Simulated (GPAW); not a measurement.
**AlAs (F-43m): G0W0 with GPAW, start to end**

How does a plane-wave GW calculation on AlAs (F-43m) run from the first input to the gap?

Calculated with GPAW 26.7.0; PBE and many-body steps on it, plane waves.

**The experiments to reproduce.**

- Gap 3.018 eV: lowest direct gap at Gamma; earlier measurement quoted from literature, technique not stated; 300 K; bulk crystal (pure AlAs, literature value used as model input) (quoted in “Simultaneous Measurement of Mid-Infrared Refractive Indices in Thin-Film Heterostructures: Methodology and Results for GaAs/AlGaAs”, 2023, arxiv:2301.08293).

Report form: the programs' logs are mostly left out.

### Step 1. The structure

Symmetry: F-43m, No. 216, cubic system. Conventional cell: a = 5.661 Å, b = 5.661 Å, c = 5.661 Å, α = 90.00°, β = 90.00°, γ = 90.00°. Al has 4 As at 2.45 Å nearest. Nearest to As lie 4 Al at 2.45 Å. Farther neighbours are not listed.

Coordinates:

```cif
data_structure
_symmetry_space_group_name_H-M 'P 1'
_symmetry_Int_Tables_number 1
_cell_length_a 4.0028
_cell_length_b 4.0028
_cell_length_c 4.0028
_cell_angle_alpha 60.000
_cell_angle_beta 60.000
_cell_angle_gamma 60.000
_cell_volume 45.35
loop_
_atom_site_label
_atom_site_type_symbol
_atom_site_fract_x
_atom_site_fract_y
_atom_site_fract_z
_atom_site_occupancy
Al1 Al 0.00000 0.00000 0.00000 1
As2 As 0.25000 0.25000 0.25000 1
```

The cell and positions come from the Crystallography Open Database and are kept as given unless a step says otherwise.

### Step 2. Ground state

This step: GPAW 26.7.0; DFT, PBE, plane waves, PAW.

The ground-state density comes first.

The input, run.py:

```python
import json
import numpy as np
from gpaw.mpi import world
from ase import Atoms
from gpaw import GPAW, PW, FermiDirac

atoms = Atoms(['Al', 'As'],
    cell=[[0.0000000000, 2.8304000000, 2.8304000000],
      [2.8304000000, 0.0000000000, 2.8304000000],
      [2.8304000000, 2.8304000000, 0.0000000000]],
    scaled_positions=[[0.0000000000, 0.0000000000, 0.0000000000],
      [0.2500000000, 0.2500000000, 0.2500000000]],
    pbc=(True, True, True))
calc = GPAW(mode=PW(450),
    xc='PBE',
    kpts={'size': (8, 8, 8), 'gamma': True},
    occupations=FermiDirac(0.001),
    nbands=-7,
    convergence={'density': 1e-6, 'bands': -3},
    maxiter=100,
    txt='gs.txt')
atoms.calc = calc
res = {'energy': atoms.get_potential_energy()}
kpts = calc.get_ibz_k_points()
res['kpts'] = kpts
res['eigenvalues'] = [calc.get_eigenvalues(kpt=k) for k in range(len(kpts))]
res['n_electrons'] = calc.get_number_of_electrons()
calc.write('gs.gpw')

if world.rank == 0:
    with open('result.json', 'w') as f:
        json.dump(res, f, default=lambda x: x.tolist())
```

Command:

```console
> mpirun -n 4 gpaw python run.py
```

The job ended after 4.4 s (4 MPI ranks of Intel Xeon Platinum 8488C (Sapphire Rapids), shared host; peak memory 0.62 GiB).

This step gave:

| Property | Result |
| --- | --- |
| total energy | -9.351 eV |
| gap | 1.432 eV |
| k of the valence top | 0, 0, 0 |
| k of the conduction bottom | 0.5, 0.5, 0 |
| least direct gap | 2.064 eV |

The gap is indirect, with the least direct gap 0.63 eV higher.

### Step 3. Empty states on the mesh, 6×6×6 mesh, 248 bands

The sums over transitions need many empty states on a uniform mesh; this step solves for them.

The input, run.py:

```python
import json
import numpy as np
from gpaw.mpi import world
from gpaw import GPAW

calc = GPAW('gs.gpw').fixed_density(kpts={'size': (6, 6, 6), 'gamma': True},
    parallel={'domain': 1, 'band': 1},
    txt='nscf.txt')
calc.diagonalize_full_hamiltonian(nbands=248)
calc.write('full.gpw', mode='all')
res = {}
kpts = calc.get_ibz_k_points()
res['kpts'] = kpts
res['eigenvalues'] = [calc.get_eigenvalues(kpt=k) for k in range(len(kpts))]
res['n_electrons'] = calc.get_number_of_electrons()

if world.rank == 0:
    with open('result.json', 'w') as f:
        json.dump(res, f, default=lambda x: x.tolist())
```

Command:

```console
> mpirun -n 4 gpaw python run.py
```

Wall time 6.7 s (4 MPI ranks); peak memory 1.1 GiB.

Numbers from this step:

```yaml
gap: 1.432 eV
k_of_the_valence_top: 0, 0, 0
k_of_the_conduction_bottom: 0.5, 0.5, 0
least_direct_gap: 2.064 eV
k_points_computed: 16
lowest_point_of_the_top_converged_band_above_the_valence_top: 160.9819 eV
```

On this mesh the gap is 1.432 eV.

### Step 4. Screening and self-energy, 6×6×6 mesh, 238 bands, screening to 175 eV

G0W0 replaces the xc potential by the self-energy, built once from these orbitals. Only a window of levels is corrected, while the sums run over the empty bands that the input names.

This step: G0W0 on PBE, plane waves, PAW.

The input, run.py:

```python
import json
import numpy as np
from gpaw.mpi import world
from gpaw.response.g0w0 import G0W0

gw = G0W0('full.gpw',
    filename='gw',
    kpts=[0, 12],
    bands=(2, 6),
    ecut=175,
    nbands=238,
    integrate_gamma='WS',
    ppa=True)
gw.calculate()
res = {mode: {k: v for k, v in r.items() if k != 'sigma_eskwn'}
       for mode, r in gw.all_results.items()}

if world.rank == 0:
    with open('result.json', 'w') as f:
        json.dump(res, f, default=lambda x: x.tolist())
```

Command:

```console
> mpirun -n 4 gpaw python run.py
```

The job ended after 3.8 min (4 MPI ranks; peak memory 1.2 GiB).

This step gave:

- G0W0 gap on the points computed: 2.037 eV
- least direct G0W0 gap on the computed points: 3.100 eV
- Z at the valence top: 0.7827
- Z at the conduction bottom: 0.8002
- starting gap on the mesh: 1.432 eV
- k of the valence top: 0, 0, 0
- k of the conduction bottom: 0.5, 0.5, 0

The gap on the mesh goes from 1.43 eV to 2.04 eV, a correction of +0.60 eV.

Limits: finite bands, cutoff and mesh; no spin-orbit coupling. v1 is the top filled band, c1 the lowest empty one. Levels before and after the correction, in eV, zero at the valence-band top of each column:

```
           conduction bottom  valence top
Kohn-Sham               1.43         0.00
     G0W0               2.04         0.00
```

```
                       level  energy (eV)
Kohn-Sham            Γ v2-v1        0.000
Kohn-Sham               Γ c1        2.064
Kohn-Sham               Γ c2        4.293
Kohn-Sham  (0.5 0.5 0) v2-v1       -2.174
Kohn-Sham     (0.5 0.5 0) c1        1.432
Kohn-Sham     (0.5 0.5 0) c2        2.291
     G0W0            Γ v2-v1        0.000
     G0W0               Γ c1        3.100
     G0W0               Γ c2        5.109
     G0W0  (0.5 0.5 0) v2-v1       -2.324
     G0W0     (0.5 0.5 0) c1        2.037
     G0W0     (0.5 0.5 0) c2        2.987
```

### Step 5. Where the time went

Times are wall times on 4 MPI ranks of Intel Xeon Platinum 8488C (Sapphire Rapids), shared host, good to a factor of about two.

```
                     step     time  share  memory (GiB)
             ground state    4.4 s    2 %          0.62
 empty states on the mesh    6.7 s    3 %           1.1
screening and self-energy  3.8 min   95 %           1.2
```

### Step 6. Summary of results

| Property | Result |
| --- | --- |
| PBE gap | 1.43 eV, indirect |
| G0W0 gap on the mesh | 2.04 eV |
| GW settings | 6×6×6 mesh, 238 bands, screening to 175 eV, Godby-Needs plasmon pole |
| known limits | not at the basis limit; no spin-orbit coupling |

**Reading.** G0W0 moves the gap on the mesh from 1.43 eV to 2.04 eV (+0.60 eV), with Z of 0.78 and 0.80 at the edges. Only 2 of the mesh's irreducible points were corrected, so a valley elsewhere could overtake. The dearest step here is «screening and self-energy». Against experiment, by G0W0@PBE: the direct gap of 3.10 eV lies +0.08 eV from the measured 3.018 eV (direct, 300 K, quoted 2023). An exciton line or allowed optical edge lies below the quasiparticle gap by the binding energy; a forbidden edge can push the onset above it. The calculation has static nuclei and no excitons; a measured gap holds zero-point and thermal motion, which mostly lowers it. Bands and cutoff are finite, so the gap is not at the basis limit. The miss can reach some tenths of an eV and take either sign; the mesh is an error of its own. These stock PAW sets were not made for GW; the filled d or f shell of As lies in the frozen core, which bears on start and correction. In the G0W0 run levels were corrected at 2 k points alone, so a gap called «on the mesh» is the least over those, and an edge elsewhere would be missed. The many-body steps are scalar-relativistic: spin-orbit coupling is not in them.

[Paths, hosts, dates, memory and timing lines, banners, echoed tables and standing remarks are left out of the program output.]

[Logs are printed without paths, hosts, clocks, repeated set-up lines and the standing remarks that a program may print on its own settings, such as how far it seeks lower states.]

[Runs of the session that timed out or met a known fault of the program may be left out.]

[Hosts, paths, dates, database ids (printed as entryN), source tags and the programs' standing remarks are cut or masked in the printed files.]
